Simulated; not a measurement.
# The GaP/InP superlattice along [001]: levels across the interface

Aim: core levels and layer-resolved states across the GaP/InP superlattice along [001]. Spin–orbit coupling is left out of the bands unless a step names it.

Calculated with an electronic-structure code; DFT, LDA, plane-wave PAW, scalar-relativistic; PAW set soft_1.

## (1) Set-up

The cell holds 16 atoms: 4 Ga, 8 P and 4 In. Its edges and angles: a = 3.927 Å, b = 3.927 Å, c = 23.075 Å, α = 90.0°, β = 90.0°, γ = 90.0°. It derives from GaP and InP. How the cell was made: superlattice; lower half GaP; upper half InP; 8 atomic planes a side; in-plane lattice 5.5531 Å as the cubic edge; in-plane lattice (Å): 5.5531. The structure's axis is c.

## (2) Relaxing the atoms

Atoms near a foreign or missing neighbour move off the ideal sites, so they are relaxed first.

Input file input.yaml:

```yaml
crystal:
  lattice:
    - [3.9266523443, 0.0, 0.0]
    - [0.0, 3.9266523443, 0.0]
    - [0.0, 0.0, 23.07455]
  atoms:
    - { symbol: Ga, position: [0.0, 0.0, 0.0] }
    - { symbol: P, position: [0.5, 0.0, 0.0578300823] }
    - { symbol: Ga, position: [0.5, 0.5, 0.1156601646] }
    - { symbol: P, position: [0.0, 0.5, 0.1734902468] }
    - { symbol: Ga, position: [0.0, 0.0, 0.2313203291] }
    - { symbol: P, position: [0.5, 0.0, 0.2891504114] }
    - { symbol: Ga, position: [0.5, 0.5, 0.3469804937] }
    - { symbol: P, position: [0.0, 0.5, 0.4048105759] }
    - { symbol: In, position: [0.0, 0.0, 0.4626406582] }
    - { symbol: P, position: [0.5, 0.0, 0.5298105759] }
    - { symbol: In, position: [0.5, 0.5, 0.5969804937] }
    - { symbol: P, position: [0.0, 0.5, 0.6641504114] }
    - { symbol: In, position: [0.0, 0.0, 0.7313203291] }
    - { symbol: P, position: [0.5, 0.0, 0.7984902468] }
    - { symbol: In, position: [0.5, 0.5, 0.8656601646] }
    - { symbol: P, position: [0.0, 0.5, 0.9328300823] }
kpoints:
  mp_grid: { grid: [6, 6, 1] }
scf:
  occupations: { method: fermi_dirac, width: 0.02 }
  n_extra_bands: 16
hamiltonian:
  xc: lda
  pseudopotentials: { kind: paw, paw: { folder: soft_1 }, xc_functional: pbe }
output:
  forces: true
relax:
  f_tol: 0.03
  max_steps: 40
  cell: { fix: [a, b, angles] }
```

Started as:

```
> dft run input.yaml --threads 4 --pin off --max-ram 11264MiB --backend cpu --events-out ev --progress --plain --runs-dir out
```

Numbers of over 12 decimals in the logs are rounded to 6 here.

The log of the run:

```text
scf.n_extra_bands = 16 over 72 filled bands (N_el = 144.0): the run solves 88 bands
Engine: dft, aarch64-unknown-linux-gnu
Pseudopotentials: kind: paw
Pseudopotential: Ga, paw, valence charge 13, recommended cutoff 420 eV (normal), soft_1/Ga.paw
Pseudopotential: P, paw, valence charge 5, recommended cutoff 420 eV (normal), soft_1/P.paw
Pseudopotential: In, paw, valence charge 13, recommended cutoff 420 eV (normal), soft_1/In.paw
Functional definition: SPW92
  exchange = slater_x
  correlation = pw_c
Crystal: 16 atoms, lattice volume = 355.777 Å³
Basis set: ecut = 420 eV, 7013 PW (Γ)
Bands: 88, of which v1, the nominal top of the filled ones, is band 72 counted from 1 (71 counted from 0)
Symmetry: 4 space group operations
Space group: Pmm2 (ITA 25), of the structure as read, at distance tolerance 7.1e-5 Å
k-points: 16 of 36
Non-local potential: Ga, projectors of the file, l = 0: 2, l = 1: 2, l = 2: 3, l = 3: 1
Non-local potential: P, projectors of the file, l = 0: 2, l = 1: 2, l = 2: 1
Non-local potential: In, projectors of the file, l = 0: 2, l = 1: 2, l = 2: 2, l = 3: 1
PAW form: soft (Blöchl's): semilocal exchange-correlation on the pseudo side does not see the compensation charge
PAW frozen core: Ga, regenerated for the run's functional, and the local potential with it (the file was generated under x = pbe(κ = 0.804, μ = 0.219515), c = pbe(β = 0.066725))
PAW frozen core: P, regenerated for the run's functional, and the local potential with it (the file was generated under x = pbe(κ = 0.804, μ = 0.219515), c = pbe(β = 0.066725))
PAW frozen core: In, regenerated for the run's functional, and the local potential with it (the file was generated under x = pbe(κ = 0.804, μ = 0.219515), c = pbe(β = 0.066725))
PAW one-centre angular grid: Ga, 590 points (default); XC on 64 Gauss nodes
PAW one-centre angular grid: P, 110 points (default); XC on 64 Gauss nodes
PAW one-centre angular grid: In, 590 points (default); XC on 64 Gauss nodes
Initial density: superposition of atomic densities (chi_scale 0.1, normalization cell, long waves kept (reshape's long-wave potential 0.77 eV rms))
Initial wavefunctions: pseudopotential atomic-orbital guess
Functional: x = slater, c = lda
SCF iter   1: F=—  HF=-42470.925076 eV  |F-HF|=—  |Δ(HF+E_count)|=         —  Δρ=3.83e-2  dr2=9.85e0  ethr=3.10e-3  ⟨swp⟩=8.5  Hψ=6186  notcnv=0  defer=24
preconditioner: auto → Resta (q_TF=auto, 2.347 Å⁻¹)  ε∞=4.2  [insulator: Δε(μ)=0.607 eV  Ē_g=13.302 eV  σ=0.020 eV  W_gap=1.00  n_scr=88 (ndim 8)  ℏωp=23.6 eV  f_vac=0.000  D(μ)=0.00/eV (n_scr^D=0)  ε∞_Penn≈4.2]
SCF iter   2: F=—  HF=-42469.230400 eV  |F-HF|=—  |Δ(HF+E_count)|=    1.69e0  Δρ=2.26e-2  dr2=2.66e0  ethr=3.10e-3  ⟨swp⟩=2.8  Hψ=2153  notcnv=0  defer=138
SCF iter   3: F=—  HF=-42468.705391 eV  |F-HF|=—  |Δ(HF+E_count)|=   5.25e-1  Δρ=4.61e-3  dr2=6.99e-2  ethr=1.85e-3  ⟨swp⟩=4.3  Hψ=3010  notcnv=0  defer=143
SCF iter   4: F=—  HF=-42468.655449 eV  |F-HF|=—  |Δ(HF+E_count)|=   4.99e-2  Δρ=2.26e-3  dr2=2.14e-2  ethr=4.85e-5  ⟨swp⟩=3.8  Hψ=2867  notcnv=0  defer=142
SCF iter   5: F=—  HF=-42468.648971 eV  |F-HF|=—  |Δ(HF+E_count)|=   6.48e-3  Δρ=6.75e-4  dr2=2.68e-3  ethr=1.48e-5  ⟨swp⟩=2.0  Hψ=2532  notcnv=0  defer=142
SCF iter   6: F=—  HF=-42468.649126 eV  |F-HF|=—  |Δ(HF+E_count)|=   1.55e-4  Δρ=2.43e-4  dr2=2.69e-4  ethr=1.86e-6  ⟨swp⟩=2.0  Hψ=2158  notcnv=0  defer=142
SCF iter   7: F=—  HF=-42468.649192 eV  |F-HF|=—  |Δ(HF+E_count)|=   6.62e-5  Δρ=5.04e-5  dr2=7.61e-6  ethr=1.87e-7  ⟨swp⟩=2.0  Hψ=2415  notcnv=0  defer=142
SCF iter   8: F=—  HF=-42468.649299 eV  |F-HF|=—  |Δ(HF+E_count)|=   1.07e-4  Δρ=2.56e-5  dr2=1.48e-6  ethr=5.29e-9  ⟨swp⟩=2.1  Hψ=2493  notcnv=0  defer=142
SCF iter   9: F=—  HF=-42468.649298 eV  |F-HF|=—  |Δ(HF+E_count)|=   1.22e-6  Δρ=7.18e-6  dr2=1.55e-7  ethr=1.03e-9  ⟨swp⟩=2.0  Hψ=2404  notcnv=0  defer=142
SCF iter  10: F=-42468.649298 eV  HF=-42468.649298 eV  |F-HF|=5.36e-9  |Δ(HF+E_count)|=   8.78e-8  Δρ=1.59e-6  dr2=1.40e-8  ethr=6.94e-11  ⟨swp⟩=4.8  Hψ=4896  notcnv=0
SCF 1 converged in 10 iterations: F = -42468.649298 eV  dr2 = 1.40e-8
  greatest PAW one-centre occupation: 0.995 electrons in one spin orbital (limit 2), on the Ga atom at site 0 (counted from 0), in its partial waves of l = 2
relax step   1: F+E_penalty+E_count = -42468.64929834 eV  Δ(F+E_penalty+E_count) = +0.000e0 eV  max|allowed force component| = 1.726e0 eV/Å  Δτ_max = 0.0000 Å  P = -0.236 GPa  Ω = 355.777 Å³  fix = [a, b, alpha, beta, gamma]  reactions: a +0.076, b +1.022 GPa  (10 SCF iters, dr2 threshold 1.00e-7 eV, accepted)
Crystal: 16 atoms, lattice volume = 349.548 Å³
Basis set: ecut = 420 eV, 6899 PW (Γ)
Initial density: handed on by an earlier stage of this run
Initial wavefunctions: those handed on with the density
iter 1 solved again at ethr=2.08e-4 eV; its pass at ethr=3.10e-3 eV (dr2=2.99e-1 eV) is discarded
SCF iter   1: F=—  HF=-42469.113549 eV  |F-HF|=—  |Δ(HF+E_count)|=         —  Δρ=1.28e-2  dr2=3.08e-1  ethr=2.08e-4  ⟨swp⟩=3.6  Hψ=7776  notcnv=0
preconditioner: auto → Resta (q_TF=auto, 2.353 Å⁻¹)  ε∞=4.0  [insulator: Δε(μ)=0.967 eV  Ē_g=13.655 eV  σ=0.020 eV  W_gap=1.00  n_scr=88 (ndim 8)  ℏωp=23.8 eV  f_vac=0.004  D(μ)=0.00/eV (n_scr^D=0)  ε∞_Penn≈4.0]
SCF iter   2: F=—  HF=-42469.060294 eV  |F-HF|=—  |Δ(HF+E_count)|=   5.33e-2  Δρ=6.51e-3  dr2=7.61e-2  ethr=2.08e-4  ⟨swp⟩=3.6  Hψ=1763  notcnv=0
SCF iter   3: F=—  HF=-42469.046138 eV  |F-HF|=—  |Δ(HF+E_count)|=   1.42e-2  Δρ=8.67e-4  dr2=2.88e-3  ethr=5.29e-5  ⟨swp⟩=4.3  Hψ=3233  notcnv=0  defer=1
SCF iter   4: F=—  HF=-42469.045923 eV  |F-HF|=—  |Δ(HF+E_count)|=   2.15e-4  Δρ=6.15e-4  dr2=8.00e-4  ethr=2.00e-6  ⟨swp⟩=3.0  Hψ=2840  notcnv=0
SCF iter   5: F=—  HF=-42469.045202 eV  |F-HF|=—  |Δ(HF+E_count)|=   7.21e-4  Δρ=1.17e-4  dr2=5.28e-5  ethr=5.56e-7  ⟨swp⟩=2.0  Hψ=2606  notcnv=0  defer=2
SCF iter   6: F=—  HF=-42469.045209 eV  |F-HF|=—  |Δ(HF+E_count)|=   6.38e-6  Δρ=3.33e-5  dr2=6.00e-6  ethr=3.67e-8  ⟨swp⟩=3.1  Hψ=2917  notcnv=0  defer=2
SCF iter   7: F=-42469.045209 eV  HF=-42469.045209 eV  |F-HF|=2.73e-8  |Δ(HF+E_count)|=   1.47e-7  Δρ=8.71e-6  dr2=2.68e-7  ethr=1.11e-9  ⟨swp⟩=5.5  Hψ=5096  notcnv=0
SCF 2 converged in 7 iterations: F = -42469.045209 eV  dr2 = 2.68e-7
  greatest PAW one-centre occupation: 0.995 electrons in one spin orbital (limit 2), on the Ga atom at site 6 (counted from 0), in its partial waves of l = 2
relax step   2: F+E_penalty+E_count = -42469.04520878 eV  Δ(F+E_penalty+E_count) = -3.959e-1 eV  max|allowed force component| = 2.190e-1 eV/Å  Δτ_max = 0.1395 Å  P = +0.822 GPa  Ω = 349.548 Å³  energy of the carried Pulay correction = +7.268e-4 eV  fix = [a, b, alpha, beta, gamma]  reactions: a +1.041, b +1.155 GPa  (7 SCF iters, dr2 threshold 1.60e-6 eV, accepted)
Crystal: 16 atoms, lattice volume = 350.273 Å³
Basis set: ecut = 420 eV, 6907 PW (Γ)
iter 1 solved again at ethr=4.89e-6 eV; its pass at ethr=3.10e-3 eV (dr2=7.04e-3 eV) is discarded
SCF iter   1: F=—  HF=-42469.056916 eV  |F-HF|=—  |Δ(HF+E_count)|=         —  Δρ=2.05e-3  dr2=7.74e-3  ethr=4.89e-6  ⟨swp⟩=4.4  Hψ=6822  notcnv=0  defer=1
preconditioner: auto → Resta (q_TF=auto, 2.353 Å⁻¹)  ε∞=4.1  [insulator: Δε(μ)=0.979 eV  Ē_g=13.624 eV  σ=0.020 eV  W_gap=1.00  n_scr=88 (ndim 8)  ℏωp=23.8 eV  f_vac=0.005  D(μ)=0.00/eV (n_scr^D=0)  ε∞_Penn≈4.1]
SCF iter   2: F=—  HF=-42469.055609 eV  |F-HF|=—  |Δ(HF+E_count)|=   1.31e-3  Δρ=1.03e-3  dr2=1.80e-3  ethr=4.89e-6  ⟨swp⟩=2.2  Hψ=1482  notcnv=0  defer=1
SCF iter   3: F=—  HF=-42469.055283 eV  |F-HF|=—  |Δ(HF+E_count)|=   3.26e-4  Δρ=1.25e-4  dr2=6.66e-5  ethr=1.25e-6  ⟨swp⟩=2.2  Hψ=2632  notcnv=0
SCF iter   4: F=—  HF=-42469.055407 eV  |F-HF|=—  |Δ(HF+E_count)|=   1.24e-4  Δρ=7.31e-5  dr2=1.23e-5  ethr=4.63e-8  ⟨swp⟩=2.0  Hψ=2559  notcnv=0
iter 5 did not close the SCF: its close was put off for the readings that it lacked (scf_convergence_deferred on its scf_iter line)
SCF iter   5: F=-42469.055394 eV  HF=-42469.055394 eV  |F-HF|=1.56e-7  |Δ(HF+E_count)|=   1.30e-5  Δρ=1.73e-5  dr2=9.94e-7  ethr=8.53e-9  ⟨swp⟩=2.0  Hψ=2547  notcnv=0
SCF iter   6: F=-42469.055394 eV  HF=-42469.055394 eV  |F-HF|=2.00e-8  |Δ(HF+E_count)|=   7.64e-8  Δρ=4.52e-6  dr2=9.03e-8  ethr=6.90e-10  ⟨swp⟩=3.6  Hψ=5508  notcnv=0
SCF 3 converged in 6 iterations: F = -42469.055394 eV  dr2 = 9.03e-8
relax step   3: F+E_penalty+E_count = -42469.05539390 eV  Δ(F+E_penalty+E_count) = -1.019e-2 eV  max|allowed force component| = 5.701e-3 eV/Å  Δτ_max = 0.0339 Å  P = +0.631 GPa  Ω = 350.273 Å³  energy of the carried Pulay correction = +6.415e-4 eV  fix = [a, b, alpha, beta, gamma]  reactions: a +0.945, b +0.952 GPa  (6 SCF iters, dr2 threshold 1.60e-6 eV, accepted)
Initial wavefunctions: pseudopotential atomic-orbital guess (no wavefunctions were taken with the density)
iter 1 solved again at ethr=9.68e-7 eV; its pass at ethr=3.10e-3 eV (dr2=1.39e-3 eV) is discarded
SCF iter   1: F=—  HF=-42469.054686 eV  |F-HF|=—  |Δ(HF+E_count)|=         —  Δρ=1.71e-5  dr2=3.10e-7  ethr=9.68e-7  ⟨swp⟩=4.1  Hψ=10628  notcnv=0
eigensolver tolerance schedule: the retry pair's looser diagonalisation over-reported the residual by 4501.54 of it (diagonalisation noise at an unbounded share of the residual, at the tolerance the schedule requests for it); recorded, not acted on — ethr = c·dr2/N_el stays at c = 1.0e-1
preconditioner: auto → Resta (q_TF=auto, 2.353 Å⁻¹)  ε∞=4.1  [insulator: Δε(μ)=0.982 eV  Ē_g=13.623 eV  σ=0.020 eV  W_gap=1.00  n_scr=88 (ndim 8)  ℏωp=23.8 eV  f_vac=0.005  D(μ)=0.00/eV (n_scr^D=0)  ε∞_Penn≈4.1]
SCF iter   2: F=—  HF=-42469.054797 eV  |F-HF|=—  |Δ(HF+E_count)|=   1.10e-4  Δρ=1.10e-5  dr2=1.54e-7  ethr=2.15e-10  ⟨swp⟩=4.3  Hψ=3903  notcnv=0
SCF iter   3: F=—  HF=-42469.054797 eV  |F-HF|=—  |Δ(HF+E_count)|=   1.26e-8  Δρ=1.74e-6  dr2=5.66e-9  ethr=1.07e-10  ⟨swp⟩=2.0  Hψ=2300  notcnv=0
SCF iter   4: F=—  HF=-42469.054797 eV  |F-HF|=—  |Δ(HF+E_count)|=   1.05e-8  Δρ=5.93e-7  dr2=1.39e-9  ethr=3.93e-12  ⟨swp⟩=2.0  Hψ=2560  notcnv=0
SCF iter   5: F=—  HF=-42469.054797 eV  |F-HF|=—  |Δ(HF+E_count)|=  4.37e-11  Δρ=2.85e-7  dr2=3.26e-10  ethr=1.00e-12  ⟨swp⟩=2.0  Hψ=2541  notcnv=0
SCF iter   6: F=-42469.054797 eV  HF=-42469.054797 eV  |F-HF|=1.46e-11  |Δ(HF+E_count)|=  2.33e-10  Δρ=6.21e-8  dr2=1.92e-11  ethr=1.00e-12  ⟨swp⟩=5.0  Hψ=5204  notcnv=0
SCF 4 converged in 6 iterations: F = -42469.054797 eV  dr2 = 1.92e-11
relax step   4: F+E_penalty+E_count = -42469.05479689 eV  Δ(F+E_penalty+E_count) = +5.970e-4 eV  max|allowed force component| = 5.700e-3 eV/Å  Δτ_max = 0.0000 Å  P = +0.630 GPa  Ω = 350.273 Å³  fix = [a, b, alpha, beta, gamma]  reactions: a +0.944, b +0.951 GPa  stress off target by 6.03e-3 GPa on what of the cell is left free  SCF on the basis re-selected at this cell (its energy is not comparable with the rows above)  (6 SCF iters)
basis re-selected at this cell: Δ(F+E_penalty+E_count) = +5.970e-4 eV, ΔP = -0.001 GPa vs the last step (what re-selecting the basis moved, of the pressure what is left beyond the Pulay correction that the steps carried, after the strain that the cell walked since its last selection, with what the two solves' SCF thresholds leave and, on support functions, any second-order correction that the steps lacked; it is no m [...]
SCF converged after 6 iterations
Free energy (F): -42469.054797 eV
Harris-Foulkes:  -42469.054797 eV  (|F-HF|=1.46e-11)
Internal energy: -42469.054797 eV  (E = F + TS)
E sigma→0 (E₀):  -42469.054797 eV
Fermi energy:    7.892871 eV
--- Per-component energies (eV) ---
  E_band       = -429.300870
  E_kinetic    = 1887.536350
  E_local      = -12585.987326  (includes V_loc(G=0)·N_el)
  E_nonlocal   = 1226.660545
  E_hartree    = 6476.215272
  E_xc         = -1401.018027
  E_vxc        = -1082.296115  (∫ρ·V_xc dr)
  E_paw        = -28177.701345  (= ΣΔE_a)
  E_vpaw       = -2827.644475  (= ΣTr[D̂ρ^β])
  E_aug_tail   = -0.000515  (compensation charges beyond the density's cutoff)
  E_ewald      = -9903.750627
  E_core_change = 8.990877  (= ΣΔE_core)
  E_smearing   = -0.000000  (= −TS)
  E_closure    = -0.000000  (closes the sum)
  Σ components = -42469.054797   (vs F -42469.054797, Δ=0.00e0)
--- Forces (eV/Å), atoms counted from 1 ---
  atom   1  Ga     0.00000000    -0.00000000    -0.00027702
  atom   2  P     -0.00000000     0.00000000     0.00565911
  atom   3  Ga    -0.00000000     0.00000000     0.00476201
  atom   4  P      0.00000000    -0.00000000    -0.00097979
  atom   5  Ga    -0.00000000     0.00000000     0.00370200
  atom   6  P     -0.00000000     0.00000000     0.00048656
  atom   7  Ga    -0.00000000     0.00000000     0.00299572
  atom   8  P      0.00000000    -0.00000000    -0.00395503
  atom   9  In     0.00000000    -0.00000000    -0.00207434
  atom  10  P      0.00000000    -0.00000000    -0.00119631
  atom  11  In    -0.00000000     0.00000000     0.00404848
  atom  12  P      0.00000000    -0.00000000    -0.00558800
  atom  13  In     0.00000000    -0.00000000    -0.00242082
  atom  14  P      0.00000000    -0.00000000    -0.00569962
  atom  15  In     0.00000000    -0.00000000    -0.00178058
  atom  16  P     -0.00000000     0.00000000     0.00231760
  max |Σ_I F_I| component: 2.01e-8 eV/Å
--- Stress (GPa, compression-positive) ---
        0.944134       0.000000      -0.000000
        0.000000       0.951352      -0.000000
       -0.000000      -0.000000      -0.006033
  P = ⅓ Tr σ = 0.6298 GPa (6.298 kbar)
--- Relaxed structure (3 steps of the walk, 3 accepted, 1 SCFs on fresh bases) ---
  F+E_penalty+E_count = -42469.05479689 eV   max|allowed force component| = 5.700e-3 eV/Å   (the final SCF, on the basis selected at the relaxed cell)
  cell:  # Å, volume = 350.2735 Å³
    - [3.9266523443, 0, 0]
    - [0, 3.9266523443, 0]
    - [0, 0, 22.717595]
  atoms:
    - { symbol: Ga, position: [-4.168722322417525e-18, 0, -0.00425981] }
    - { symbol: P, position: [0.5, 0, 0.053432] }
    - { symbol: Ga, position: [0.5, 0.5, 0.111061] }
    - { symbol: P, position: [-4.655658985092475e-18, 0.5, 0.168733] }
    - { symbol: Ga, position: [-4.822886309551901e-18, 0, 0.226392] }
    - { symbol: P, position: [0.5, 0, 0.284062] }
    - { symbol: Ga, position: [0.5, 0.5, 0.341824] }
    - { symbol: P, position: [-5.727620714834951e-18, 0.5, 0.398958] }
    - { symbol: In, position: [4.133939377212033e-18, 0, 0.466865] }
    - { symbol: P, position: [0.5, 0, 0.534162] }
    - { symbol: In, position: [0.5, 0.5, 0.601526] }
    - { symbol: P, position: [4.66677008075593e-18, 0.5, 0.668919] }
    - { symbol: In, position: [4.84807550099902e-18, 0, 0.736274] }
    - { symbol: P, position: [0.5, 0, 0.803624] }
    - { symbol: In, position: [0.5, 0.5, 0.870861] }
    - { symbol: P, position: [5.737716157356704e-18, 0.5, 0.938693] }
```

The job ended after 53 s (4 threads of Arm Neoverse V1, shared host; peak memory 1.1 GiB; 3.5 min of CPU time).

Relaxation path:

```csv
step,energy less that of the first step (eV),largest force component (eV/Å),pressure (GPa),volume (Å³)
1,0.0000,1.7262,-0.24,355.78
2,-0.3959,0.2190,0.82,349.55
3,-0.4061,0.0057,0.63,350.27
4*,-0.4055,0.0057,0.63,350.27
```

Relaxation steps marked * repeat the geometry before them on a plane-wave basis chosen anew for their cell, so energy and pressure can jump there.

The run keeps the 4 symmetry operations that it works with, so distortions that break them were not tested.

```csv
cell as run,before,after,change
a (Å),3.927,3.927,+0.0 %
b (Å),3.927,3.927,+0.0 %
c (Å),23.075,22.718,-1.5 %
volume (Å³/atom),22.24,21.89,-1.5 %
```

The atoms that moved most (Å, as changes of fractional coordinates times the final cell):

```csv
atom,dx,dy,dz,length
P16,0.000,0.000,0.133,0.133
P8,0.000,0.000,-0.133,0.133
In15,0.000,0.000,0.118,0.118
Ga7,0.000,0.000,-0.117,0.117
P14,0.000,0.000,0.117,0.117
P6,0.000,0.000,-0.116,0.116
In13,0.000,0.000,0.113,0.113
Ga5,0.000,0.000,-0.112,0.112
```

This step gave:

```yaml
free_energy: -42469.0548 eV
fermi_energy: 7.893 eV
gap_by_band_count: 0.9822 eV
symmetry_operations: 4
pressure: 0.6298 GPa
```

The relaxation ends with a largest force component of 0.0057 eV/Å.

(Part 1 of 3 ends here.)

[Logs are printed without paths, hosts, clocks, repeated set-up lines and the standing remarks that a program may print on its own settings, such as how far it seeks lower states.]

[Hosts, paths, dates, database ids (printed as entryN), source tags and the programs' standing remarks are cut or masked in the printed files.]

[Maps of the electrostatic potential energy from the program leave out the sawtooth potential of an applied field or a dipole correction, so their vacuum need not be flat; work functions include it.]
